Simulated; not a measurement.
# Optical response of a layer of H2PdO2 (model structure)

A sheet has no bulk dielectric constant, so the results for H2PdO2 (model structure) are given per area. The structure is a model built here, which may or may not match a known phase.

Calculated with an electronic-structure code; DFT, PBE, plane-wave PAW, default files, scalar-relativistic, independent-particle optical response without local fields.

## Step 1: Starting point

The cell holds 5 atoms: 1 Pd, 2 O and 2 H. Its edges and angles: a = 3.260 Å, b = 3.260 Å, c = 32.514 Å, α = 90.0°, β = 90.0°, γ = 120.0°. All Ni replaced by Pd in a single layer of NiH2O2. Vacuum lies along c. The height across the vacuum is the one that the program set for its solve, not the one typed.

## Step 2: Relaxation

Spectra hang on bond lengths, so the cell is first brought to its minimum.

This step: DFT, PBE, plane-wave PAW, default files, scalar-relativistic, relaxation.

Contents of input.yaml:

```yaml
crystal:
  lattice:
    - [3.25954151, 0.0, 0.0]
    - [-1.62977075, 2.82284575, 0.0]
    - [0.0, 0.0, 20.1794844]
  atoms:
    - { symbol: Pd, position: [0.33333333, 0.66666667, 0.5] }
    - { symbol: O, position: [0.0, 0.0, 0.55122881] }
    - { symbol: O, position: [0.66666667, 0.33333333, 0.44877119] }
    - { symbol: H, position: [0.0, 0.0, 0.60795408] }
    - { symbol: H, position: [0.66666667, 0.33333333, 0.39204592] }
  periodic: [true, true, false]
kpoints:
  mp_grid: { grid: [9, 9, 1] }
scf:
  occupations: { method: fermi_dirac, width: 0.05 }
hamiltonian:
  xc: pbe
  pseudopotentials: { kind: paw }
output:
  forces: true
  stress: true
relax:
  f_tol: 0.02
  max_steps: 50
  cell: {}
```

Launch:

```
$ dft run input.yaml --threads 4 --pin off --max-ram 8192MiB --backend cpu --events-out ev --progress --plain --runs-dir out
```

Numbers of over 12 decimals in the logs are rounded to 6 here.

The program printed:

```text
Warning: crystal.periodic: the lattice vector that does not repeat stood 0.000° off the slab's normal, 20.179 Å along it as the deck builds it. The run solves the slab on a vector along the normal, 32.514 Å long, with every atom where it was (on the deck's vector they left 15.82 Å outside them, and the widest stretch free of ions among them is 1.14 Å). A fractional position that the run reports is one of the run's ce [...]
crystal.periodic: the lattice vector that does not repeat stood 0.000° off the slab's normal, 20.179 Å along it as the deck builds it. The run solves the slab on a vector along the normal, 32.514 Å long, with every atom where it was (on the deck's vector they left 15.82 Å outside them, and the widest stretch free of ions among them is 1.14 Å). A fractional position that the run reports is one of the run's cell, which [...]
Engine: dft, x86_64-unknown-linux-gnu
Pseudopotentials: kind: paw
Pseudopotential: Pd, paw, valence charge 18, recommended cutoff 420 eV (normal), Pd.paw
Pseudopotential: O, paw, valence charge 6, recommended cutoff 420 eV (normal), O.paw
Pseudopotential: H, paw, valence charge 1, recommended cutoff 420 eV (normal), H.paw
Functional definition: PBE
  parameter kappa = 0.804
  parameter beta = 0.066725
  exchange = pbe_x(kappa = kappa, mu = beta*pi^2/3)
  correlation = pbe_c(beta = beta)
Crystal: 5 atoms, lattice volume = 299.166 Å³
Basis set: ecut = 420 eV, 5941 PW (Γ), exchange–correlation on 48×48×450 points (8 copies of the dense FFT grid, shifted against one another)
Bands: 21, of which v1, the nominal top of the filled ones, is band 16 counted from 1 (15 counted from 0)
Symmetry: 12 space group operations
Space group: P-3m1 (ITA 164), of the structure as read, at distance tolerance 6.7e-5 Å
k-points: 12 of 81
Non-local potential: Pd, projectors of the file, l = 0: 2, l = 1: 2, l = 2: 2, l = 3: 1
Non-local potential: O, projectors of the file, l = 0: 2, l = 1: 2, l = 2: 1
Non-local potential: H, projectors of the file, l = 0: 2, l = 1: 1
PAW form: soft (Blöchl's): semilocal exchange-correlation on the pseudo side does not see the compensation charge
PAW one-centre angular grid: Pd, 590 points (default); XC on 64 Gauss nodes
PAW one-centre angular grid: O, 110 points (default); XC on 64 Gauss nodes
PAW one-centre angular grid: H, 110 points (default); XC on 64 Gauss nodes
Initial density: superposition of atomic densities (neutral atoms: chi_scale 0, normalization atom), corrected by the library's trained network
Initial wavefunctions: pseudopotential atomic-orbital guess
Functional: x = pbe(κ = 0.804, μ = 0.219515), c = pbe(β = 0.066725)
SCF iter   1: F=—  HF=-8135.736219 eV  |F-HF|=—  |Δ(HF+E_count)|=         —  Δρ=2.61e-3  dr2=1.67e-2  ethr=1.77e-3  ⟨swp⟩=8.9  Hψ=1577  notcnv=0
preconditioner: auto → LDOS  [metal: Δε(μ)=0.121 eV  Ē_g=10.161 eV  σ=0.050 eV  W_gap=0.43  n_scr=18 (ndim 8)  ℏωp=10.5 eV  f_vac=0.799  D(μ)=2.37/eV (n_scr^D=12)  β→1.0]
SCF iter   2: F=—  HF=-8135.739284 eV  |F-HF|=—  |Δ(HF+E_count)|=   3.07e-3  Δρ=1.13e-3  dr2=6.32e-3  ethr=5.20e-5  ⟨swp⟩=3.8  Hψ=744  notcnv=0
SCF iter   3: F=—  HF=-8135.738633 eV  |F-HF|=—  |Δ(HF+E_count)|=   6.51e-4  Δρ=3.62e-4  dr2=4.38e-4  ethr=1.98e-5  ⟨swp⟩=2.2  Hψ=425  notcnv=0
SCF iter   4: F=—  HF=-8135.738596 eV  |F-HF|=—  |Δ(HF+E_count)|=   3.64e-5  Δρ=1.43e-4  dr2=3.65e-5  ethr=1.37e-6  ⟨swp⟩=3.2  Hψ=551  notcnv=0
SCF iter   5: F=—  HF=-8135.738492 eV  |F-HF|=—  |Δ(HF+E_count)|=   1.05e-4  Δρ=3.37e-5  dr2=4.16e-6  ethr=1.14e-7  ⟨swp⟩=3.0  Hψ=478  notcnv=0
SCF iter   6: F=—  HF=-8135.738495 eV  |F-HF|=—  |Δ(HF+E_count)|=   2.62e-6  Δρ=1.89e-5  dr2=1.31e-6  ethr=1.30e-8  ⟨swp⟩=2.8  Hψ=438  notcnv=0
SCF iter   7: F=-8135.738497 eV  HF=-8135.738496 eV  |F-HF|=6.75e-7  |Δ(HF+E_count)|=   1.60e-6  Δρ=4.36e-6  dr2=3.62e-8  ethr=3.13e-10  ⟨swp⟩=4.9  Hψ=1311  notcnv=0
SCF 1 converged in 7 iterations: F = -8135.738497 eV  dr2 = 3.62e-8
  greatest PAW one-centre occupation: 1.000 electrons in one spin orbital (limit 2), on the Pd atom at site 0 (counted from 0), in its partial waves of l = 0
relax step   1: F+E_penalty+E_count = -8135.73849685 eV  Δ(F+E_penalty+E_count) = +0.000e0 eV  max|allowed force component| = 4.247e0 eV/Å  Δτ_max = 0.0000 Å  P = +7.192 N/m  Ω = 299.166 Å³  fix = [c, alpha, beta]  reactions: c +0.000 N/m  (7 SCF iters, dr2 threshold 1.00e-7 eV, accepted)
Crystal: 5 atoms, lattice volume = 321.641 Å³
Basis set: ecut = 420 eV, 6301 PW (Γ), exchange–correlation on 48×48×450 points (8 copies of the dense FFT grid, shifted against one another)
Initial density: handed on by an earlier stage of this run
Initial wavefunctions: those handed on with the density
iter 1 solved again at ethr=7.77e-4 eV; its pass at ethr=3.10e-3 eV (dr2=2.49e-1 eV) is discarded
SCF iter   1: F=—  HF=-8136.635070 eV  |F-HF|=—  |Δ(HF+E_count)|=         —  Δρ=1.07e-2  dr2=2.54e-1  ethr=7.77e-4  ⟨swp⟩=1.8  Hψ=1649  notcnv=0
preconditioner: auto → LDOS  [metal: Δε(μ)=0.215 eV  Ē_g=10.385 eV  σ=0.050 eV  W_gap=0.50  n_scr=18 (ndim 8)  ℏωp=10.1 eV  f_vac=0.821  D(μ)=3.02/eV (n_scr^D=12)  β→1.0]
SCF iter   2: F=—  HF=-8136.591917 eV  |F-HF|=—  |Δ(HF+E_count)|=   4.32e-2  Δρ=4.66e-3  dr2=5.60e-2  ethr=7.77e-4  ⟨swp⟩=4.5  Hψ=607  notcnv=0
SCF iter   3: F=—  HF=-8136.584912 eV  |F-HF|=—  |Δ(HF+E_count)|=   7.01e-3  Δρ=1.83e-3  dr2=1.55e-2  ethr=1.75e-4  ⟨swp⟩=2.5  Hψ=450  notcnv=0
SCF iter   4: F=—  HF=-8136.585314 eV  |F-HF|=—  |Δ(HF+E_count)|=   4.02e-4  Δρ=9.87e-4  dr2=3.05e-3  ethr=4.86e-5  ⟨swp⟩=2.8  Hψ=432  notcnv=0
SCF iter   5: F=—  HF=-8136.585646 eV  |F-HF|=—  |Δ(HF+E_count)|=   3.33e-4  Δρ=1.92e-4  dr2=1.14e-4  ethr=9.55e-6  ⟨swp⟩=3.4  Hψ=560  notcnv=0
SCF iter   6: F=—  HF=-8136.585610 eV  |F-HF|=—  |Δ(HF+E_count)|=   3.61e-5  Δρ=3.09e-5  dr2=2.37e-6  ethr=3.57e-7  ⟨swp⟩=2.8  Hψ=583  notcnv=0
SCF iter   7: F=-8136.585613 eV  HF=-8136.585613 eV  |F-HF|=7.06e-9  |Δ(HF+E_count)|=   2.84e-6  Δρ=9.92e-6  dr2=2.21e-7  ethr=1.56e-9  ⟨swp⟩=6.1  Hψ=1071  notcnv=0
SCF 2 converged in 7 iterations: F = -8136.585613 eV  dr2 = 2.21e-7
relax step   2: F+E_penalty+E_count = -8136.58561301 eV  Δ(F+E_penalty+E_count) = -8.471e-1 eV  max|allowed force component| = 2.423e0 eV/Å  Δτ_max = 0.1417 Å  P = +3.662 N/m  Ω = 321.641 Å³  energy of the carried Pulay correction = -1.446e-2 eV  fix = [c, alpha, beta]  reactions: c +0.000 N/m  (7 SCF iters, dr2 threshold 5.00e-7 eV, accepted)
Crystal: 5 atoms, lattice volume = 340.640 Å³
Basis set: ecut = 420 eV, 6643 PW (Γ), exchange–correlation on 48×48×450 points (8 copies of the dense FFT grid, shifted against one another)
[...]
SCF iter   6: F=—  HF=-8136.537359 eV  |F-HF|=—  |Δ(HF+E_count)|=   4.05e-6  Δρ=8.37e-5  dr2=2.04e-5  ethr=5.43e-7  ⟨swp⟩=2.3  Hψ=464  notcnv=0
SCF iter   7: F=—  HF=-8136.537372 eV  |F-HF|=—  |Δ(HF+E_count)|=   1.22e-5  Δρ=1.25e-5  dr2=5.18e-7  ethr=6.37e-8  ⟨swp⟩=3.2  Hψ=559  notcnv=0
SCF iter   8: F=-8136.537374 eV  HF=-8136.537374 eV  |F-HF|=3.53e-8  |Δ(HF+E_count)|=   2.22e-6  Δρ=4.37e-6  dr2=4.04e-8  ethr=1.56e-9  ⟨swp⟩=5.5  Hψ=964  notcnv=0
SCF 3 converged in 8 iterations: F = -8136.537374 eV  dr2 = 4.04e-8
  greatest PAW one-centre occupation: 0.999 electrons in one spin orbital (limit 2), on the Pd atom at site 0 (counted from 0), in its partial waves of l = 0
relax step   3: F+E_penalty+E_count = -8136.53737377 eV  Δ(F+E_penalty+E_count) = +4.824e-2 eV  max|allowed force component| = 4.413e0 eV/Å  Δτ_max = 0.1948 Å  P = +0.978 N/m  Ω = 340.640 Å³  energy of the carried Pulay correction = -2.589e-2 eV  fix = [c, alpha, beta]  (8 SCF iters, dr2 threshold 5.00e-7 eV, rejected (line search))
[... from here on, the SCF cycles and remarks between the steps are left out ...]
relax step   4: F+E_penalty+E_count = -8136.81101659 eV  Δ(F+E_penalty+E_count) = -2.254e-1 eV  max|allowed force component| = 8.027e-1 eV/Å  Δτ_max = 0.0798 Å  P = +1.194 N/m  Ω = 336.533 Å³  energy of the carried Pulay correction = -2.348e-2 eV  fix = [c, alpha, beta]  reactions: c +0.000 N/m  (10 SCF iters, accepted)
relax step   5: F+E_penalty+E_count = -8136.83315203 eV  Δ(F+E_penalty+E_count) = -2.214e-2 eV  max|allowed force component| = 3.707e-1 eV/Å  Δτ_max = 0.0918 Å  P = +0.006 N/m  Ω = 348.647 Å³  energy of the carried Pulay correction = -3.051e-2 eV  fix = [c, alpha, beta]  reactions: c +0.000 N/m  (7 SCF iters, dr2 threshold 5.00e-7 eV, accepted)
relax step   6: F+E_penalty+E_count = -8136.83816734 eV  Δ(F+E_penalty+E_count) = -5.015e-3 eV  max|allowed force component| = 1.972e-2 eV/Å  Δτ_max = 0.0259 Å  P = -0.002 N/m  Ω = 346.889 Å³  energy of the carried Pulay correction = -2.951e-2 eV  fix = [c, alpha, beta]  reactions: c -0.000 N/m  (6 SCF iters, dr2 threshold 5.00e-7 eV, accepted)
relax step   7: F+E_penalty+E_count = -8136.91356595 eV  Δ(F+E_penalty+E_count) = -7.540e-2 eV  max|allowed force component| = 2.864e-2 eV/Å  Δτ_max = 0.0000 Å  P = +1.170 N/m  Ω = 346.889 Å³  fix = [c, alpha, beta]  reactions: c +0.000 N/m  stress off target by 1.17e0 N/m on what of the cell is left free  SCF on the basis re-selected at this cell (its energy is not comparable with the rows above)  (9 SCF iters)
relax step   8: F+E_penalty+E_count = -8136.91875308 eV  Δ(F+E_penalty+E_count) = -5.187e-3 eV  max|allowed force component| = 3.451e-2 eV/Å  Δτ_max = 0.0216 Å  P = +0.767 N/m  Ω = 351.530 Å³  energy of the carried Pulay correction = -2.960e-3 eV  fix = [c, alpha, beta]  reactions: c +0.000 N/m  (6 SCF iters, dr2 threshold 5.00e-7 eV, accepted)
relax step   9: F+E_penalty+E_count = -8136.91813732 eV  Δ(F+E_penalty+E_count) = +6.158e-4 eV  max|allowed force component| = 5.298e-2 eV/Å  Δτ_max = 0.0104 Å  P = -0.092 N/m  Ω = 357.595 Å³  energy of the carried Pulay correction = -7.291e-3 eV  fix = [c, alpha, beta]  reactions: c -0.000 N/m  (6 SCF iters, dr2 threshold 5.00e-7 eV, accepted)
relax step  10: F+E_penalty+E_count = -8136.91844609 eV  Δ(F+E_penalty+E_count) = -3.088e-4 eV  max|allowed force component| = 3.424e-4 eV/Å  Δτ_max = 0.0024 Å  P = -0.001 N/m  Ω = 357.313 Å³  energy of the carried Pulay correction = -7.077e-3 eV  fix = [c, alpha, beta]  reactions: c -0.000 N/m  (5 SCF iters, dr2 threshold 1.75e-7 eV, accepted)
iter 1 solved again at ethr=7.12e-7 eV; its pass at ethr=3.10e-3 eV (dr2=2.28e-4 eV) is discarded
SCF iter   1: F=—  HF=-8136.922793 eV  |F-HF|=—  |Δ(HF+E_count)|=         —  Δρ=1.43e-4  dr2=7.74e-6  ethr=7.12e-7  ⟨swp⟩=4.2  Hψ=2353  notcnv=0
preconditioner: auto → LDOS  [metal: Δε(μ)=0.078 eV  Ē_g=9.988 eV  σ=0.050 eV  W_gap=0.37  n_scr=18 (ndim 8)  ℏωp=9.6 eV  f_vac=0.831  D(μ)=2.53/eV (n_scr^D=10)  β→1.0]
SCF iter   2: F=—  HF=-8136.925721 eV  |F-HF|=—  |Δ(HF+E_count)|=   2.93e-3  Δρ=3.14e-5  dr2=2.17e-6  ethr=2.42e-8  ⟨swp⟩=3.4  Hψ=691  notcnv=0
SCF iter   3: F=—  HF=-8136.925713 eV  |F-HF|=—  |Δ(HF+E_count)|=   8.25e-6  Δρ=8.83e-6  dr2=3.16e-7  ethr=6.78e-9  ⟨swp⟩=2.0  Hψ=435  notcnv=0
SCF iter   4: F=—  HF=-8136.925719 eV  |F-HF|=—  |Δ(HF+E_count)|=   6.83e-6  Δρ=5.87e-6  dr2=1.07e-7  ethr=9.88e-10  ⟨swp⟩=3.1  Hψ=519  notcnv=0
SCF iter   5: F=—  HF=-8136.925720 eV  |F-HF|=—  |Δ(HF+E_count)|=   4.40e-7  Δρ=2.16e-6  dr2=1.96e-8  ethr=3.34e-10  ⟨swp⟩=2.4  Hψ=409  notcnv=0
SCF iter   6: F=—  HF=-8136.925720 eV  |F-HF|=—  |Δ(HF+E_count)|=   1.64e-7  Δρ=4.56e-7  dr2=7.99e-10  ethr=6.14e-11  ⟨swp⟩=2.2  Hψ=342  notcnv=0
SCF iter   7: F=-8136.925720 eV  HF=-8136.925720 eV  |F-HF|=3.23e-9  |Δ(HF+E_count)|=   4.95e-8  Δρ=1.20e-7  dr2=2.10e-11  ethr=1.00e-12  ⟨swp⟩=6.9  Hψ=1703  notcnv=0
SCF 11 converged in 7 iterations: F = -8136.925720 eV  dr2 = 2.10e-11
relax step  11: F+E_penalty+E_count = -8136.92572009 eV  Δ(F+E_penalty+E_count) = -7.274e-3 eV  max|allowed force component| = 1.573e-3 eV/Å  Δτ_max = 0.0000 Å  P = +0.025 N/m  Ω = 357.313 Å³  fix = [c, alpha, beta]  reactions: c +0.000 N/m  stress off target by 2.54e-2 N/m on what of the cell is left free  SCF on the basis re-selected at this cell (its energy is not comparable with the rows above)  (7 SCF iters)
basis re-selected at this cell: Δ(F+E_penalty+E_count) = -7.274e-3 eV, ΔP = +0.026 N/m vs the last step (what re-selecting the basis moved, of the pressure what is left beyond the Pulay correction that the steps carried, after the strain that the cell walked since its last selection, with what the two solves' SCF thresholds leave and, on support functions, any second-order correction that the steps lacked; it is no m [...]
SCF converged after 7 iterations
Free energy (F): -8136.925720 eV
Harris-Foulkes:  -8136.925720 eV  (|F-HF|=3.23e-9)
Internal energy: -8136.905988 eV  (E = F + TS)
E sigma→0 (E₀):  -8136.915854 eV
Entropy (-TS):   -0.019732 eV (-3.946 meV/atom)
Fermi energy:    -2.504640 eV
--- Per-component energies (eV) ---
  E_band       = -713.020659
  E_kinetic    = 885.064507
  E_local      = -63829.953492  (includes V_loc(G=0)·N_el)
  E_nonlocal   = 319.498147
  E_hartree    = 31365.613318
  E_xc         = -330.164714
  E_vxc        = -417.578668  (∫ρ·V_xc dr)
  E_paw        = -4067.173075  (= ΣΔE_a)
  E_vpaw       = -401.280514  (= ΣTr[D̂ρ^β])
  E_aug_tail   = 0.002529  (compensation charges beyond the density's cutoff)
  E_ewald      = 27520.206793
  E_smearing   = -0.019732  (= −TS)
  E_closure    = -0.000000  (closes the sum)
  Σ components = -8136.925720   (vs F -8136.925720, Δ=0.00e0)
--- Forces (eV/Å), atoms counted from 1 ---
  atom   1  Pd    -0.00000000     0.00000000     0.00000000
  atom   2  O      0.00000000    -0.00000000     0.00157306
  atom   3  O     -0.00000000     0.00000000    -0.00157306
  atom   4  H      0.00000000     0.00000000    -0.00113896
  atom   5  H     -0.00000000    -0.00000000     0.00113896
  max |Σ_I F_I| component: 9.54e-18 eV/Å
--- 2D stress c σ (N/m, compression-positive) ---
        0.025401      -0.000000       0.000000
        0.000000       0.025401      -0.000000
        0.000000      -0.000000       0.000000
  P = ½ c Tr σ = 0.0254 N/m
--- Relaxed structure (9 steps of the walk, 8 accepted, 2 SCFs on fresh bases) ---
  F+E_penalty+E_count = -8136.92572009 eV   max|allowed force component| = 1.573e-3 eV/Å   (the final SCF, on the basis selected at the relaxed cell)
  cell:  # Å, volume = 357.3134 Å³
    - [3.562257, -3.1548456052873707e-9, 0]
    - [-1.781129, 3.085005, 0]
    - [0, 0, 32.513831]
  atoms:
    - { symbol: Pd, position: [0.333333, 0.666667, 0.310322] }
    - { symbol: O, position: [-6.132403208011302e-17, 3.685397723281114e-17, 0.337415] }
    - { symbol: O, position: [0.666667, 0.333333, 0.283228] }
    - { symbol: H, position: [-6.242625914071718e-17, 3.464952310822127e-17, 0.367450] }
    - { symbol: H, position: [0.666667, 0.333333, 0.253193] }
```

Wall time 10 s (4 threads of Intel Xeon Platinum 8488C (Sapphire Rapids), shared host); peak memory 0.7 GiB.

With the open boundary the program solves in a cell lengthened to 32.5 Å along the normal; volumes below are of that cell.

The steps of the relaxation:

```csv
step,energy less that of the first step (eV),largest force component (eV/Å),volume (Å³)
1,0.0000,4.2472,299.17
2,-0.8471,2.4232,321.64
3,-0.7989,4.4132,340.64
4,-1.0725,0.8027,336.53
5,-1.0947,0.3707,348.65
6,-1.0997,0.0197,346.89
7*,-1.1751,0.0286,346.89
8,-1.1803,0.0345,351.53
9,-1.1796,0.0530,357.60
10,-1.1799,0.0003,357.31
11*,-1.1872,0.0016,357.31
```

Relaxation steps marked * repeat the geometry before them on a plane-wave basis chosen anew for their cell, so energy and pressure can jump there. Relaxation step 3 was tried and not accepted.

Forces are held to the 12 operations that the run works with; a distortion that breaks them can't arise in this run.

```csv
cell as run,before,after,change
a (Å),3.260,3.562,+9.3 %
b (Å),3.260,3.562,+9.3 %
```

The atoms that moved most (Å, along periodic axes as changes of fractional coordinates times the final cell, across vacuum about the mean position):

```csv
atom,dx,dy,dz,length
H4,0.000,0.000,-0.321,0.321
H5,0.000,0.000,0.321,0.321
O3,0.000,0.000,0.153,0.153
O2,0.000,0.000,-0.153,0.153
```

Final coordinates:

```xyz
5
Lattice="3.5623 0.0000 0.0000 -1.7811 3.0850 0.0000 0.0000 0.0000 32.5138" Properties=species:S:1:pos:R:3
Pd    0.0000    2.0567   10.0897
O     0.0000    0.0000   10.9707
O     1.7811    1.0283    9.2088
H     0.0000    0.0000   11.9472
H     1.7811    1.0283    8.2323
```

The relaxation ends with a largest force component of 0.0016 eV/Å.

(Part 1 of 2 ends here.)

[Logs are printed without paths, hosts, clocks, repeated set-up lines and the standing remarks that a program may print on its own settings, such as how far it seeks lower states.]

[Hosts, paths, dates, database ids (printed as entryN), source tags and the programs' standing remarks are cut or masked in the printed files.]
